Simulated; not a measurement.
# Charge state 0 of Hf_Al in Al2O3 (R-3c), part 2 of 2

One charge state (0) of a substitutional impurity in Al2O3 (R-3c), run in a cell of 80 host atoms with 1 Al taken out and 1 Hf put in.

Plane-wave PAW DFT, PBEsol; relaxation and single points of a defect supercell.

So far: The starting structure; Relaxing the atoms, PBEsol.

## (3) Single point on the relaxed structure

Level of this step: plane-wave PAW DFT, PBEsol; single point of a neutral defect supercell on the structure relaxed with PBEsol; PAW set soft_1.

Defect states can disperse in a cell of this size, so the energy is taken again at a 2×2×2 shifted mesh, on the relaxed structure. This run also reports how far each state near the gap is spread, and the spin density at the nuclei.

The sampling is now a 2×2×2 shifted mesh.

The input, q0_M1.point/input.yaml:

```yaml
crystal:
  checkpoint: "../q0_M1.relax.run"
  host: checkpoint
basis:
  ecutwfc: 420
  xc_grid: 2
hamiltonian:
  xc: pbesol
  pseudopotentials: { kind: paw, paw: { folder: soft_1 }, xc_functional: pbe }
kpoints:
  mp_grid: { grid: [2, 2, 2], shift: [0.5, 0.5, 0.5] }
magnetization:
  spin_polarized: true
  initial_magnetization: 1
  spin_locking: { lock_magnetization: hard }
scf:
  occupations: { method: fermi_dirac, width: 0.01 }
  max_iter: 100
output:
  forces: true
  eigenvalues: true
  charged_corrections:
    epsilon: [3.29, 3.29, 3.26]
    static_epsilon: [9.66, 9.66, 11.75]
    defect_position: [0.426023, 0.426023, 0.426023]
  eigenstates: { localisation: true }
  populations: true
  efg: {}
  band_densities: [{ bands: [v1, v1] }, { bands: [c1, c1] }]
  write_density: true
  write_potential: true
  volumetric_format: npy
  elf: true
checkpoint:
  read: "../q0_M1.relax.run"
  write: "../q0_M1.point.run"
  compress: false
  write_wavefunctions: false
  write_every: 100000
```

The run is started by

```bash
dft run input.yaml --threads 4 --pin off --max-ram 7536MiB --backend cpu --events-out ev --progress --plain --runs-dir out
```

Numbers of over 12 decimals in the logs are rounded to 6 here.

The program printed:

```text
[...]
crystal.checkpoint: the structure is that of <dir>, a `relax` run, at its step 6: its result, under pbesol at a charge of 0 e; 80 atoms read, 0 with a starting moment; crystal.structure_sha256 for this input is
Hf: output.efg is read without spin–orbit coupling, which moves field gradients at and beside such atoms by some per cent and up to a factor of two; PAW files take it under magnetization.noncollinear and magnetization.spin_orbit
[...]
Crystal: 80 atoms, lattice volume = 684.717 Å³
Basis set: ecut = 420 eV, 13355 PW (Γ), exchange–correlation on 144×144×144 points (8 copies of the dense FFT grid, shifted against one another)
Bands: 284, of which v1, the nominal top of the filled ones, is band 204 counted from 1 (203 counted from 0)
Symmetry: 1 space group operations
[...]
k-points: 4 of 8 (time reversal used)
[...]
Starting moments: Σ|m| = 1 μB on 80 of 80 sites; this step starts from the density that it was given
[...]
SCF iter   8: F=-58902.039004 eV  HF=-58902.039004 eV  |F-HF|=1.86e-8  |Δ(HF+E_count)|=   8.75e-9  Δρ=1.15e-6 (↑1.15e-6 ↓1.09e-6)  dr2=2.42e-8  dr2_m=1.86e-10  M=1.000 μB ∫|m|=1.036 μB  ethr=2.46e-11  ⟨swp⟩=7.1  Hψ=10658  notcnv=0
SCF 1 converged in 8 iterations: F = -58902.039004 eV  dr2 = 2.42e-8
[...]
SCF converged after 8 iterations
Stability checked in part: among states of this total moment the steps that led to this state did not find it unstable. No probe was made; neither looks for a lower state of another moment (fixed_total_moment; see scf.lower_state_search)
Magnetization: 1.0000 μB (204.0000 up, 203.0000 down)
Absolute magnetization: 1.0448 μB (∫|ρ↑−ρ↓|, with the PAW one-centre terms)
[...]
Per-site moments (μB) at R_I (Å): [(0.000839164, 0.768980), (0.213685, 0.826282), (0.00033137, 0.766368), [... 77 left out ...]
Free energy (F): -58902.039004 eV
[...]
Internal energy: -58902.039004 eV  (E = F + TS)
E sigma→0 (E₀):  -58902.039004 eV
Fermi energy:    14.106297 (↑ 14.107340, ↓ 11.111521) eV
[...]
--- Forces (eV/Å), atoms counted from 1 ---
  atom   1  Al     0.00109145     0.00165118     0.10745485
  atom   2  Hf    -0.00122285     0.00116006    -0.02462964
  [... 15 atoms left out ...]
  atom  18  O      0.02996025    -0.06850610    -0.06430469
  [... 1 atom left out ...]
  atom  20  O     -0.09783323    -0.10909158     0.04165134
  [... 4 atoms left out ...]
  atom  25  O     -0.07577229     0.00483756    -0.06592770
  atom  26  O     -0.04233296     0.13566627     0.04045599
  [... 6 atoms left out ...]
  atom  33  Al     0.07377929     0.03945611     0.03880340
  [... 13 atoms left out ...]
  atom  47  O      0.04302599     0.06250373    -0.06581658
  [... 1 atom left out ...]
  atom  49  O      0.14221905    -0.03383552     0.04168082
  [... 13 atoms left out ...]
  atom  63  Al    -0.00531257    -0.08265631     0.03671428
  [... 17 atoms left out ...]
  max |Σ_I F_I| component: 2.88e-5 eV/Å
--- PAW observables at the nuclei: V_zz in 10²¹ V/m², potentials from the cell's mean, atoms counted from 1 ---
  atom   1  Al V_zz =    +0.607385   η = 0.0022   by run symmetry: allowed
            electrostatic potential = -1231.853034 V   contact ρ = 10081.683007 e/Å³   contact ρ_s (e/Å³): all electrons -0.002733, valence -0.002222
  atom   2  Hf V_zz =    -5.908052   η = 0.0015   by run symmetry: allowed
[...]
atom  18  O  V_zz =    -3.976537   η = 0.7867   by run symmetry: allowed
[...]
atom  20  O  V_zz =    -4.180358   η = 0.8508   by run symmetry: allowed
[...]
atom  25  O  V_zz =    -3.976154   η = 0.7857   by run symmetry: allowed
[...]
atom  26  O  V_zz =    -4.178825   η = 0.8504   by run symmetry: allowed
[...]
atom  33  Al V_zz =    +0.674060   η = 0.8891   by run symmetry: allowed
[...]
atom  47  O  V_zz =    -3.976878   η = 0.7857   by run symmetry: allowed
[...]
atom  49  O  V_zz =    -4.180869   η = 0.8495   by run symmetry: allowed
[...]
atom  63  Al V_zz =    +0.672628   η = 0.8917   by run symmetry: allowed
[...]
--- Band table (eV; the first three rows and the last of 8) ---
[...]
[... further k-points left out ...]
--- Löwdin populations: 80 sites ---
  site symbol       q [e]    m [muB]
     0     Al      1.7615     0.0037
     1     Hf     24.8753     0.7029
  [... 15 atoms left out ...]
    17      O      6.7395     0.0155
  [... 1 atom left out ...]
    19      O      6.6976     0.0071
  [... 4 atoms left out ...]
    24      O      6.7395     0.0155
    25      O      6.6977     0.0072
  [... 6 atoms left out ...]
    32     Al      1.7580     0.0047
  [... 13 atoms left out ...]
    46      O      6.7394     0.0155
  [... 1 atom left out ...]
    48      O      6.6976     0.0071
  [... 13 atoms left out ...]
    62     Al      1.7580     0.0047
  [... 17 atoms left out ...]
  spilling = 0.007503 (of n_electrons = 407.000000)
--- Band densities, each state counted as filled ---
  window                                       electrons  max residual (eV)  cut levels
  bands: [v1, v1]                    1.000000 + 1.000000             4.3e-4           0
  bands: [c1, c1]                    1.000000 + 1.000000             4.2e-4           0
```

Wall time 2.3 min (4 threads of Arm Neoverse V2, shared host); peak memory 4.2 GiB; 8.9 min of CPU time.

Under PBEsol at a 2×2×2 shifted mesh the largest force component on this structure is 0.14 eV/Å, so it isn't at rest in these settings.

From eigenstates.tsv, first k-point; energies on the run's zero. The participation number counts the atoms that a state is spread over, of 80; bands count from 0.

| spin | band | energy (eV) | occupation | participation | largest share on | share |
| --- | --- | --- | --- | --- | --- | --- |
| down | 197 | 7.672 | 1.00 | 28.1 | O16 | 0.07 |
| down | 198 | 7.693 | 1.00 | 42.3 | O79 | 0.04 |
| down | 199 | 7.776 | 1.00 | 28.7 | O25 | 0.08 |
| down | 200 | 7.799 | 1.00 | 43.4 | O6 | 0.04 |
| down | 201 | 7.923 | 1.00 | 43.5 | O25 | 0.04 |
| down | 202 | 7.926 | 1.00 | 36.3 | O79 | 0.05 |
| down | 203 | 14.291 | 0.00 | 77.5 | Hf2 | 0.02 |
| down | 204 | 14.505 | 0.00 | 3.1 | Hf2 | 0.55 |
| down | 205 | 14.517 | 0.00 | 3.1 | Hf2 | 0.55 |
| down | 206 | 15.165 | 0.00 | 4.0 | Hf2 | 0.49 |
| down | 207 | 15.794 | 0.00 | 78.0 | O16 | 0.02 |
| up | 198 | 7.687 | 1.00 | 42.0 | O79 | 0.04 |
| up | 199 | 7.766 | 1.00 | 29.4 | O25 | 0.08 |
| up | 200 | 7.793 | 1.00 | 43.2 | O6 | 0.04 |
| up | 201 | 7.915 | 1.00 | 44.2 | O25 | 0.04 |
| up | 202 | 7.917 | 1.00 | 37.4 | O79 | 0.05 |
| up | 203 | 13.831 | 1.00 | 5.5 | Hf2 | 0.41 |
| up | 204 | 14.289 | 0.00 | 3.1 | Hf2 | 0.55 |
| up | 205 | 14.299 | 0.00 | 3.1 | Hf2 | 0.55 |
| up | 206 | 14.430 | 0.00 | 37.9 | Hf2 | 0.13 |
| up | 207 | 15.768 | 0.00 | 77.6 | O16 | 0.02 |
| up | 208 | 16.778 | 0.00 | 73.3 | Al73 | 0.02 |

Under PBEsol at the first k-point of a 2×2×2 shifted mesh, the highest filled state is spin up, spread over 5 of 80 atoms, and the lowest empty one, 0.46 eV above it, is spin up, spread over 3 of 80 atoms.

Löwdin populations of the atoms near the centre, and their excess over far atoms of the same element, which can also hold differences between inequivalent host sites (the log counts sites from 0):

| atom | distance from the centre (Å) | electrons | excess |
| --- | --- | --- | --- |
| Hf2 | 0.19 | 24.875 | - |
| O25 | 2.05 | 6.739 | -0.036 |
| O47 | 2.06 | 6.739 | -0.036 |
| O18 | 2.06 | 6.739 | -0.036 |
| O26 | 2.07 | 6.698 | -0.077 |
| O20 | 2.07 | 6.698 | -0.077 |
| O49 | 2.08 | 6.698 | -0.077 |
| Al1 | 2.62 | 1.761 | 0.016 |

The largest moments in the atoms' spheres: Hf2 0.21, O38 0.01, O65 0.01, O57 0.01, O18 0.01, O25 0.01 μB.

Contact couplings A = (2/3) μ0 ge μB gN μN ρs / (2S h), for each element's most abundant magnetic isotope:

| atom | isotope | distance from the centre (Å) | contact spin density (e/Å³) | A (MHz) |
| --- | --- | --- | --- | --- |
| Hf2 | 177Hf | 0.19 | 6.34 | 170.5 |
| O65 | 17O | 3.44 | 0.488 | -43.8 |
| O38 | 17O | 3.44 | 0.487 | -43.8 |
| O57 | 17O | 3.44 | 0.487 | -43.8 |
| Al63 | 27Al | 2.88 | 0.139 | 24.0 |
| Al53 | 27Al | 2.89 | 0.139 | 24.0 |
| Al33 | 27Al | 2.88 | 0.139 | 23.9 |
| O18 | 17O | 2.06 | 0.258 | -23.2 |
| O25 | 17O | 2.05 | 0.258 | -23.1 |
| O47 | 17O | 2.06 | 0.257 | -23.1 |

Spin density in the ac plane at fractional y = 0.426, through the centre, with atoms of Hf and O and Al within 0.45 Å of it.

Ten even steps from '_' (0.00 e/Å³) to '@' (0.26 e/Å³), each cell a mean:
```
__________________________________________________________
__________________________________________________________
__________________________________________________________
__________________________________________________________
__________________________________________________________
__________________________________________________________
__________________________________________________________
__________________________________________________________
__________________________________________________________
________________________......____________________________
____________________..__::==--::..________________________
____________________::::..****==::..______________________
____________________......::##**--..______________________
__________________..++%%==....--::..______________________
__________________..==@@@@::::..__________________________
____________________..--==::..::__________________________
________________________..________________________________
__________________________________________________________
__________________________________________________________
__________________________________________________________
__________________________________________________________
__________________________________________________________
__________________________________________________________
__________________________________________________________
```
Columns run along a (10.3 Å), rows up along c (10.3 Å). Atoms in or near the plane, at fractional coordinates: Hf at (0.43, 0.43), O at (0.03, 0.22), O at (0.28, 0.13), Al at (0.43, 0.93), O at (0.03, 0.72), O at (0.25, 0.65), Al at (0.93, 0.43), O at (0.53, 0.21), O at (0.78, 0.13), Al at (0.93, 0.93), O at (0.53, 0.72), O at (0.78, 0.62).

Electrostatic potential energy in the ac plane at fractional y = 0.426, through the centre, with atoms of Hf and O and Al within 0.45 Å of it. With pseudopotentials it is smooth inside the atoms' cores, unlike the true potential.

Values in eV, 13 rows by 16 columns, each cell a mean:
```
  6  13  13  11   9  -1   8   3   6  13  13  11   9  -1   8   2
 -2  11  12   7   5   6   0   2  -2  11  12   8   5   6   0   2
  5  11  12   7  -2   2   9   3   5  11  12   6  -3   2   9   3
-15   8  12  -1  -9   4  10  -6 -15   8  13   9  -3   3   9  -8
 -3   4  10   5 -19  -5  12  12  -1   4   9   8 -19 -11  11  12
 14  12  10  11   7   0   2  10  14  12   9  10   6  -4   8  13
 11  14  13  12   8 -10 -20 -13   7  14  13  12   9  -2   1   1
  0  12  13  10   9   2 -16 -15 -14   9  12  10   8   3   4   8
  0  10  12   5   0   6   4  -8  -9   5  10   6   1   6   4  -1
 -2  11  13   9   0   0   9   0   0  10  12   9   0  -1   8  -2
-18   1  11   7 -16  -1  11   1 -21   0  12   7 -16  -1  10   3
 12   9   9  11  -5 -13  11  14   9   7   9  11  -6 -13  11  14
 13  13  12  11   9   1   1   8  13  14  12  11   9   1   1   8
```
Columns run along a (10.3 Å; values clipped at the 3rd and 97th percentile), rows up along c (10.3 Å). Atoms in or near the plane, at fractional coordinates: Hf at (0.43, 0.43), O at (0.03, 0.22), O at (0.28, 0.13), Al at (0.43, 0.93), O at (0.03, 0.72), O at (0.25, 0.65), Al at (0.93, 0.43), O at (0.53, 0.21), O at (0.78, 0.13), Al at (0.93, 0.93), O at (0.53, 0.72), O at (0.78, 0.62).

Valence density in the ac plane at fractional y = 0.426, through the centre, with atoms of Hf and O and Al within 0.45 Å of it. It is the smooth field of the valence electrons, not physical close to the nuclei.

Values in e/Å³, 13 rows by 16 columns, each cell a mean:
```
 0  0  0  0  0  0  0  0  0  0  0  0  0  0  0  0
 0  0  0  0  1  0  0  0  0  0  0  0  1  0  0  0
 0  0  0  0  0  0  0  1  0  0  0  0  0  0  0  1
 3  1  0  1  2  0  0  2  2  1  0  1  1  0  0  2
 1  1  0  1  3  2  0  0  1  1  0  1  3  2  0  0
 0  0  0  0  0  1  1  0  0  0  0  0  1  1  0  0
 0  0  0  0  0  1 13  7  0  0  0  0  0  0  0  0
 0  0  0  0  1  1 13 28  3  0  0  0  1  0  0  0
 0  0  0  0  0  0  0  2  1  0  0  0  0  0  0  0
 1  0  0  0  0  0  0  1  1  0  0  0  0  0  0  1
 3  1  0  1  3  1  0  1  3  1  0  1  3  1  0  1
 0  0  0  0  2  2  0  0  1  1  0  0  2  2  0  0
 0  0  0  0  0  0  0  0  0  0  0  0  0  0  0  0
```
Columns run along a (10.3 Å), rows up along c (10.3 Å). Atoms in or near the plane, at fractional coordinates: Hf at (0.43, 0.43), O at (0.03, 0.22), O at (0.28, 0.13), Al at (0.43, 0.93), O at (0.03, 0.72), O at (0.25, 0.65), Al at (0.93, 0.43), O at (0.53, 0.21), O at (0.78, 0.13), Al at (0.93, 0.93), O at (0.53, 0.72), O at (0.78, 0.62).

From the caveats of place-levels on the PBEsol run of this state at a 2×2×2 shifted mesh, each cut to its opening words:

- charge 0 (1 μB): its alignment with the host at atomic sites is doubtful: the mean over the far sites moves by -0.0625 eV from their farther parts to their nearer, more than [...]
- charge 0 (1 μB): its displacements don't fall off away from the defect: farther atoms stand 0.015 Å off the host's places

## (4) Results

```
charge                                                                 : 0
total moment                                                           : 1.00 μB, locked in the input
energy gained in the first finished relaxation of this state as set up : 4.15 eV, from the randomly displaced start
largest displacement from the ideal sites                              : 0.23 Å
neighbours of Hf2                                                      : O 2.00, O 2.00, O 2.00, O 2.18, O 2.18, O 2.18 Å
move of Hf2 off its site                                               : 0.19 Å
highest filled state at the first k-point                              : spin up, spread over 5 of 80 atoms
lowest empty state at the first k-point                                : 0.46 eV above it, spin up, spread over 3 of 80 atoms
largest contact hyperfine coupling                                     : 171 MHz (177Hf, Hf2)
```

In words: At charge 0 the cell relaxes by 4.15 eV from its start (a figure that depends in part on that start) in its first finished relaxation; after the last one (PBEsol) atoms stand up to 0.23 Å from the ideal sites; at the first k-point the highest filled state is spread over 5 of 80 atoms and the lowest empty one lies 0.46 eV above it. place-levels (PBEsol) holds charge 0 at 1 μB, and puts (+1/0) at 5.61 eV and (0/−1) at 5.96 eV above the valence top, with a gap of 6.04 eV. The energy fell by 4.146 eV from the randomly displaced start; against the sites as typed, O26 ends farthest off, by 0.23 Å, once the mean shift is taken out. Limits: PBEsol makes the gap too small and tends to spread out bound carriers; spin–orbit coupling, which can matter with heavy atoms, is left out; force components of up to 0.14 eV/Å remain in a run at the final settings.

[Logs are printed without paths, hosts, clocks, repeated set-up lines and the standing remarks that a program may print on its own settings, such as how far it seeks lower states.]

[Hosts, paths, dates, database ids (printed as entryN), source tags and the programs' standing remarks are cut or masked in the printed files.]

[A defect's name tells the site on which it was built; relaxed atoms can leave that site.]

[For some hosts the program warned that the k-mesh of the response run may be too coarse for force constants and the static dielectric constant; such warnings are not shown here.]
